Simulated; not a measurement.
# The vacancy V_C (site 2) in SiC (P6_3mc) at charge 0

One charge state (0) of a vacancy in SiC (P6_3mc), run in a cell of 108 host atoms with 1 C taken out.

Program: an electronic-structure code. Level of theory: plane-wave PAW DFT, r2SCAN and HSE06; relaxation and single points of a defect supercell. Results are calculated unless marked as measured.

### 1. The starting structure

The cell holds 107 atoms: 54 Si and 53 C. Its edges and angles: a = 9.236 Å, b = 9.236 Å, c = 15.108 Å, α = 90.0°, β = 90.0°, γ = 120.0°. It derives from SiC (space group P6_3mc). Nearest the centre at fractional (0.667, 0.667, 0.374): Si62 at 1.88 Å, Si98 at 1.88 Å, Si50 at 1.88 Å, Si101 at 1.89 Å, C70 at 3.08 Å, C105 at 3.08 Å, C58 at 3.08 Å, C80 at 3.08 Å.

Known beforehand: the electronic dielectric constant, (7.09, 7.09, 7.35), and the static one, (10.43, 10.43, 10.95), computed on the host (DFPT, PBEsol, on the r2SCAN cell), and a cell off the functional's own equilibrium shifts the ionic part.

The cell's shortest repeat is 9.2 Å.

### 2. Relaxing the atoms, r2SCAN

Random displacements of about 0.05 Å break the site symmetry at the start, so that the relaxation can reach a distorted minimum if there is one. Forces are taken at one point at (¼, ¼, ¼).

File q0.relax/input.yaml:

```yaml
crystal:
  lattice:
    - [3.07866498, 0.0, 0.0]
    - [-1.53933249, 2.66620208, 0.0]
    - [0.0, 0.0, 15.1078644]
  atoms:
    - { symbol: Si, position: [0.333333, 0.666667, 0.832985] }
    - { symbol: Si, position: [0.666667, 0.333333, 0.332985] }
    - { symbol: Si, position: [0.666667, 0.333333, 0.666501] }
    - { symbol: Si, position: [0.333333, 0.666667, 0.166501] }
    - { symbol: Si, position: [0.0, 0.0, 0.499722] }
    - { symbol: Si, position: [0.0, 0.0, 0.999722] }
    - { symbol: C, position: [0.0, 0.0, 0.874367] }
    - { symbol: C, position: [0.0, 0.0, 0.374367] }
    - { symbol: C, position: [0.333333, 0.666667, 0.707997] }
    - { symbol: C, position: [0.666667, 0.333333, 0.207997] }
    - { symbol: C, position: [0.666667, 0.333333, 0.541528] }
    - { symbol: C, position: [0.333333, 0.666667, 0.041528] }
  supercell: [3, 3, 1]
  defects: [{ vacancy: 103 }]
basis:
  ecutwfc: 500
  xc_grid: 2
hamiltonian:
  xc: r2scan
  pseudopotentials: { kind: paw, paw: { folder: soft_1 } }
kpoints:
  mp_grid: { grid: [1, 1, 1], shift: [0.25, 0.25, 0.25] }
scf:
  occupations: { method: fixed }
  max_iter: 60
output:
  forces: true
  charged_corrections:
    epsilon: [7.09, 7.09, 7.35]
    static_epsilon: [10.43, 10.43, 10.95]
    defect_position: [0.666667, 0.666667, 0.374367]
relax:
  f_tol: 0.02
  max_steps: 60
  random_displacement: { amplitude: 0.05, seed: 7414 }
checkpoint:
  write: "../q0.relax.run"
  compress: false
  write_wavefunctions: true
  write_every: 100000
```

Launch:

```
> dft run input.yaml --threads 4 --pin off --max-ram 14131MiB --backend cpu --events-out ev --progress --plain --runs-dir out
```

Numbers of over 12 decimals in the logs are rounded to 6 here.

What it wrote:

```text
[... repeated set-up lines and file paths are left out, and long positions are rounded to six places ...]
Engine: dft, aarch64-unknown-linux-gnu
Pseudopotentials: kind: paw
Pseudopotential: Si, paw, valence charge 4, recommended cutoff 500 eV (meta_gga), soft_1/Si.paw
Pseudopotential: C, paw, valence charge 4, recommended cutoff 500 eV (meta_gga), soft_1/C.paw
Functional definition: r2SCAN
  parameter k0 = 0.174
  parameter k1 = 0.065
  parameter a1 = 4.9479
  exchange = r2scan_x(k0 = k0, k1 = k1, a1 = a1)
  correlation = r2scan_c
Crystal: 107 atoms, lattice volume = 1116.095 Å³
Basis set: ecut = 500 eV, 28399 PW (Γ), exchange–correlation on 144×144×240 points (8 copies of the dense FFT grid, shifted against one another)
Bands: 321, of which v1, the nominal top of the filled ones, is band 214 counted from 1 (213 counted from 0)
Symmetry: 1 space group operations
k-points: 1
Non-local potential: Si, projectors of the file, l = 0: 2, l = 1: 2, l = 2: 1
Non-local potential: C, projectors of the file, l = 0: 2, l = 1: 2, l = 2: 1
PAW form: soft (Blöchl's): semilocal exchange-correlation on the pseudo side does not see the compensation charge
PAW frozen core: Si, regenerated for the run's functional (the file was generated under x = pbe(κ = 0.804, μ = 0.219515), c = pbe(β = 0.066725))
PAW frozen core: C, regenerated for the run's functional (the file was generated under x = pbe(κ = 0.804, μ = 0.219515), c = pbe(β = 0.066725))
PAW one-centre angular grid: Si, 302 points (default); XC on 160 Gauss nodes
PAW one-centre angular grid: C, 302 points (default); XC on 219 of its mesh's 2255 points in the sphere
Initial density: superposition of atomic densities (chi_scale 0.1, normalization cell, long waves kept (reshape's long-wave potential 0.14 eV rms))
Initial wavefunctions: pseudopotential atomic-orbital guess
Functional: x = r2scan, c = r2scan; τ floored in thin density (d = 2e-4 eV/Å³)
SCF iter   1: F=—  HF=-47932.534432 eV  |F-HF|=—  |Δ(HF+E_count)|=         —  Δρ=1.31e-1  dr2=2.38e2  dr2_τ=2.70e1  ethr=3.10e-3  ⟨swp⟩=5.0  Hψ=1104  notcnv=0  defer=105
preconditioner: auto → Resta (q_TF=auto, 2.325 Å⁻¹)  ε∞=3.9  [insulator: Δε(μ)=0.163 eV  Ē_g=13.567 eV  n_scr=244 (ndim 8)  ℏωp=23.0 eV  f_vac=0.000  ε∞_Penn≈3.9]
SCF iter   2: F=—  HF=-47873.378285 eV  |F-HF|=—  |Δ(HF+E_count)|=    5.92e1  Δρ=4.81e-2  dr2=2.42e1  dr2_τ=2.73e0  ethr=3.10e-3  ⟨swp⟩=3.0  Hψ=669  notcnv=0  defer=105
SCF iter   3: F=—  HF=-47874.974384 eV  |F-HF|=—  |Δ(HF+E_count)|=    1.60e0  Δρ=1.92e-2  dr2=3.34e0  dr2_τ=8.82e-2  ethr=3.10e-3  ⟨swp⟩=3.0  Hψ=491  notcnv=0  defer=105
SCF iter   4: F=—  HF=-47876.007454 eV  |F-HF|=—  |Δ(HF+E_count)|=    1.03e0  Δρ=1.09e-2  dr2=4.52e0  dr2_τ=4.46e-2  ethr=7.79e-4  ⟨swp⟩=4.0  Hψ=350  notcnv=0  defer=105
SCF iter   5: F=—  HF=-47875.404694 eV  |F-HF|=—  |Δ(HF+E_count)|=   6.03e-1  Δρ=3.08e-3  dr2=2.36e-1  dr2_τ=2.20e-3  ethr=7.79e-4  ⟨swp⟩=3.0  Hψ=334  notcnv=0  defer=105
SCF iter   6: F=—  HF=-47875.400319 eV  |F-HF|=—  |Δ(HF+E_count)|=   4.38e-3  Δρ=2.12e-3  dr2=1.20e-1  dr2_τ=1.55e-3  ethr=5.51e-5  ⟨swp⟩=4.0  Hψ=399  notcnv=0  defer=105
SCF iter   7: F=—  HF=-47875.394685 eV  |F-HF|=—  |Δ(HF+E_count)|=   5.63e-3  Δρ=1.03e-3  dr2=2.91e-2  dr2_τ=1.23e-4  ethr=2.81e-5  ⟨swp⟩=2.0  Hψ=224  notcnv=0  defer=105
SCF iter   8: F=—  HF=-47875.393514 eV  |F-HF|=—  |Δ(HF+E_count)|=   1.17e-3  Δρ=1.65e-4  dr2=4.32e-4  dr2_τ=1.53e-5  ethr=6.81e-6  ⟨swp⟩=2.0  Hψ=224  notcnv=0  defer=105
SCF iter   9: F=—  HF=-47875.393226 eV  |F-HF|=—  |Δ(HF+E_count)|=   2.88e-4  Δρ=6.83e-5  dr2=7.56e-5  dr2_τ=1.48e-6  ethr=1.01e-7  ⟨swp⟩=2.0  Hψ=482  notcnv=0  defer=102
SCF iter  10: F=—  HF=-47875.393231 eV  |F-HF|=—  |Δ(HF+E_count)|=   5.34e-6  Δρ=4.22e-5  dr2=4.26e-5  dr2_τ=3.00e-7  ethr=1.77e-8  ⟨swp⟩=3.0  Hψ=422  notcnv=0  defer=103
SCF iter  11: F=-47875.393228 eV  HF=-47875.393230 eV  |F-HF|=1.78e-6  |Δ(HF+E_count)|=   1.06e-6  Δρ=1.09e-5  dr2=2.87e-6  dr2_τ=5.49e-8  ethr=2.34e-9  ⟨swp⟩=3.0  Hψ=915  notcnv=0
SCF 1 converged in 11 iterations: F = -47875.393228 eV  dr2 = 2.87e-6
  greatest PAW one-centre occupation: 0.670 electrons in one spin orbital (limit 2), on the C atom at site 42 (counted from 0), in its partial waves of l = 0
relax step   1: F+E_penalty+E_count = -47875.39322805 eV  Δ(F+E_penalty+E_count) = +0.000e0 eV  max|allowed force component| = 2.471e0 eV/Å  Δτ_max = 0.0000 Å  (11 SCF iters, dr2 threshold 1.00e-5 eV, accepted)
[... the SCF cycles and remarks between the steps are left out from here to the last step ...]
relax step   2: F+E_penalty+E_count = -47878.25812784 eV  Δ(F+E_penalty+E_count) = -2.865e0 eV  max|allowed force component| = 1.897e0 eV/Å  Δτ_max = 0.1214 Å  (6 SCF iters, dr2 threshold 1.00e-4 eV, accepted)
relax step   3: F+E_penalty+E_count = -47879.24969688 eV  Δ(F+E_penalty+E_count) = -9.916e-1 eV  max|allowed force component| = 4.239e-1 eV/Å  Δτ_max = 0.1354 Å  (6 SCF iters, dr2 threshold 1.00e-4 eV, accepted)
relax step   4: F+E_penalty+E_count = -47879.38711605 eV  Δ(F+E_penalty+E_count) = -1.374e-1 eV  max|allowed force component| = 2.189e-1 eV/Å  Δτ_max = 0.0489 Å  (5 SCF iters, dr2 threshold 1.12e-5 eV, accepted)
relax step   5: F+E_penalty+E_count = -47879.40205013 eV  Δ(F+E_penalty+E_count) = -1.493e-2 eV  max|allowed force component| = 7.435e-2 eV/Å  Δτ_max = 0.0235 Å  (5 SCF iters, dr2 threshold 3.00e-6 eV, accepted)
relax step   6: F+E_penalty+E_count = -47879.40316291 eV  Δ(F+E_penalty+E_count) = -1.113e-3 eV  max|allowed force component| = 1.375e-2 eV/Å  Δτ_max = 0.0052 Å  (4 SCF iters, dr2 threshold 6.38e-7 eV, accepted)
iter 1 solved again at ethr=6.76e-11 eV; its pass at ethr=3.10e-3 eV (dr2=2.89e-7 eV) is discarded
SCF iter   1: F=—  HF=-47879.403163 eV  |F-HF|=—  |Δ(HF+E_count)|=         —  Δρ=5.85e-6  dr2=2.89e-7  dr2_τ=1.72e-8  ethr=6.76e-11  ⟨swp⟩=1.0  Hψ=724  notcnv=0  defer=105
SCF iter   2: F=—  HF=-47879.403163 eV  |F-HF|=—  |Δ(HF+E_count)|=   8.43e-8  Δρ=3.53e-6  dr2=1.05e-7  dr2_τ=2.15e-9  ethr=6.76e-11  ⟨swp⟩=3.0  Hψ=384  notcnv=0  defer=105
SCF iter   3: F=-47879.403163 eV  HF=-47879.403163 eV  |F-HF|=3.20e-10  |Δ(HF+E_count)|=   6.89e-8  Δρ=6.48e-7  dr2=5.06e-9  dr2_τ=1.04e-9  ethr=2.34e-11  ⟨swp⟩=4.0  Hψ=914  notcnv=0
SCF 7 converged in 3 iterations: F = -47879.403163 eV  dr2 = 5.06e-9
relax step   7: F+E_penalty+E_count = -47879.40316296 eV  Δ(F+E_penalty+E_count) = -5.044e-8 eV  max|allowed force component| = 1.375e-2 eV/Å  Δτ_max = 0.0000 Å  (3 SCF iters, accepted)
NSCF: frozen V_eff on 1 k-points
the band table was solved once a step of the walk had ended and its energy, with any forces and stress, was formed, with the checks that follow a solve (1730 applications of the Hamiltonian). They found nothing against the state; [...]
iter 1 solved again at ethr=1.19e-12 eV; its pass at ethr=3.10e-3 eV (dr2=5.08e-9 eV) is discarded
SCF iter   1: F=—  HF=-47879.403163 eV  |F-HF|=—  |Δ(HF+E_count)|=         —  Δρ=6.49e-7  dr2=5.07e-9  dr2_τ=1.04e-9  ethr=1.19e-12  ⟨swp⟩=3.0  Hψ=1175  notcnv=0
SCF iter   2: F=-47879.403163 eV  HF=-47879.403163 eV  |F-HF|=8.08e-10  |Δ(HF+E_count)|=  9.60e-10  Δρ=3.54e-7  dr2=1.34e-9  dr2_τ=4.61e-11  ethr=1.19e-12  ⟨swp⟩=3.0  Hψ=661  notcnv=0
SCF 8 converged in 2 iterations: F = -47879.403163 eV  dr2 = 1.34e-9
NSCF: frozen V_eff on 1 k-points
the band table was solved once a step of the walk had ended and its energy, with any forces and stress, was formed, with the checks that follow a solve (1034 applications of the Hamiltonian). They found nothing against the state; [...]
SCF converged after 2 iterations
Free energy (F): -47879.403163 eV
Harris-Foulkes:  -47879.403163 eV  (|F-HF|=8.08e-10)
Internal energy: -47879.403163 eV  (E = F + TS)
E sigma→0 (E₀):  -47879.403163 eV
Fermi energy:    10.316030 eV
--- Per-component energies (eV) ---
  E_band       = 1335.301250
  E_kinetic    = 7107.567432
  E_local      = -5174.319422  (includes V_loc(G=0)·N_el)
  E_nonlocal   = 2356.149652
  E_hartree    = 1769.934949
  E_xc         = -5425.772070
  E_vxc        = -6290.758510  (∫ρ·V_xc dr)
  E_paw        = -33371.617747  (= ΣΔE_a)
  E_vpaw       = -495.689822  (= ΣTr[D̂ρ^β])
  E_aug_tail   = 0.000808  (compensation charges beyond the density's cutoff)
  E_vtau       = 292.481361  (kinetic-family band-sum trace: ∫τ·v_τ [+ j·A + Jᵃ·Aᵃ] dr)
  E_ewald      = -15135.906363
  E_core_change = -5.440403  (= ΣΔE_core)
  E_smearing   = -0.000000  (= −TS)
  E_closure    = 0.000000  (closes the sum)
  Σ components = -47879.403163   (vs F -47879.403163, Δ=0.00e0)
--- Forces (eV/Å), atoms counted from 1 ---
  atom   1  Si     0.00344746     0.00165827    -0.00258014
  atom   2  Si     0.00992626     0.00552993    -0.00157387
  [... 5 atoms left out ...]
  atom   8  C      0.00246574     0.00254889     0.00273895
  [... 41 atoms left out ...]
  atom  50  Si    -0.00121020     0.00052040     0.00280159
  [... 7 atoms left out ...]
  atom  58  C      0.00058233     0.00386595    -0.00560333
  [... 3 atoms left out ...]
  atom  62  Si     0.00814228     0.01181050    -0.01050271
  [... 5 atoms left out ...]
  atom  68  C     -0.00765053    -0.00424039     0.00640468
  [... 1 atom left out ...]
  atom  70  C      0.00112811    -0.00465574    -0.00275654
  [... 9 atoms left out ...]
  atom  80  C     -0.00340645    -0.00386921     0.00450291
  [... 17 atoms left out ...]
  atom  98  Si     0.00328634     0.00707202    -0.00496569
  [... 2 atoms left out ...]
  atom 101  Si     0.00384438    -0.00887635     0.01348355
  [... 3 atoms left out ...]
  atom 105  C      0.00197352     0.00181723    -0.00043743
  [... 2 atoms left out ...]
  max |Σ_I F_I| component: 2.84e-2 eV/Å
--- Band table (eV) ---
  k-point 0: bands = ["-6.4786", "-6.2137", "-6.0022", "-5.9597", [... 313 left out ...] "17.9937", "18.0028", "18.0364", "18.0495"]
--- Relaxed structure (7 steps of the walk, 7 accepted, 0 SCFs on fresh bases) ---
  F+E_penalty+E_count = -47879.40316296 eV   max|allowed force component| = 1.375e-2 eV/Å
  atoms:
    - { symbol: Si, position: [0.110987, 0.220821, 0.832681] }
    - { symbol: Si, position: [0.222693, 0.113101, 0.333123] }
    [... 5 atoms left out ...]
    - { symbol: C, position: [0.003362, 0.009574, 0.373788] }
    [... 41 atoms left out ...]
    - { symbol: Si, position: [0.555349, 0.449037, 0.346718] }
    [... 7 atoms left out ...]
    - { symbol: C, position: [0.560471, 0.455658, 0.215655] }
    [... 3 atoms left out ...]
    - { symbol: Si, position: [0.579941, 0.793410, 0.328473] }
    [... 5 atoms left out ...]
    - { symbol: C, position: [0.344431, 0.671009, 0.372638] }
    [... 1 atom left out ...]
    - { symbol: C, position: [0.559115, 0.784473, 0.205118] }
    [... 9 atoms left out ...]
    - { symbol: C, position: [0.671193, 0.008775, 0.374386] }
    [... 17 atoms left out ...]
    - { symbol: Si, position: [0.881107, 0.794622, 0.327491] }
    [... 2 atoms left out ...]
    - { symbol: Si, position: [0.650422, 0.639987, 0.495107] }
    [... 3 atoms left out ...]
    - { symbol: C, position: [0.892819, 0.785045, 0.204292] }
    [... 2 atoms left out ...]
```

It took 3.9 min on 4 threads of Arm Neoverse V1, shared host; peak memory 2.9 GiB; 15 min of CPU time.

Step by step:

| step | energy less that of the first step (eV) | largest force component (eV/Å) |
| --- | --- | --- |
| 1 | 0.0000 | 2.4711 |
| 2 | -2.8649 | 1.8967 |
| 3 | -3.8565 | 0.4239 |
| 4 | -3.9939 | 0.2189 |
| 5 | -4.0088 | 0.0744 |
| 6 | -4.0099 | 0.0138 |
| 7 | -4.0099 | 0.0137 |

The atoms that moved most (Å, from the sites as typed, ahead of the random displacement, the mean shift of all atoms taken out):

| atom | dx | dy | dz | length |
| --- | --- | --- | --- | --- |
| Si101 | -0.024 | -0.212 | -0.067 | 0.224 |
| Si98 | -0.147 | 0.136 | -0.080 | 0.216 |
| Si50 | -0.021 | 0.038 | 0.210 | 0.215 |
| Si62 | 0.155 | 0.127 | -0.066 | 0.211 |
| C58 | -0.004 | 0.091 | 0.118 | 0.149 |
| C59 | -0.007 | -0.123 | 0.074 | 0.144 |
| C106 | -0.049 | -0.063 | -0.070 | 0.106 |
| C32 | -0.094 | 0.039 | -0.025 | 0.105 |

The largest force component ends at 0.0137 eV/Å, within the tolerance of 0.02 eV/Å. The energy fell by 4.01 eV, counted from the randomly displaced start.

Neighbours of the ideal centre at the end:

| atom | distance (Å) |
| --- | --- |
| Si50 | 1.790 |
| Si101 | 1.837 |
| Si62 | 1.852 |
| Si98 | 1.866 |
| C58 | 2.932 |
| C32 | 2.982 |
| C106 | 2.985 |
| C68 | 2.997 |
| C71 | 3.012 |

[end of part 1 of 2]

[Logs are printed without paths, hosts, clocks, repeated set-up lines and the standing remarks that a program may print on its own settings, such as how far it seeks lower states.]

[Hosts, paths, dates, database ids (printed as entryN), source tags and the programs' standing remarks are cut or masked in the printed files.]

[A defect's name tells the site on which it was built; relaxed atoms can leave that site.]

[For some hosts the program warned that the k-mesh of the response run may be too coarse for force constants and the static dielectric constant; such warnings are not shown here.]
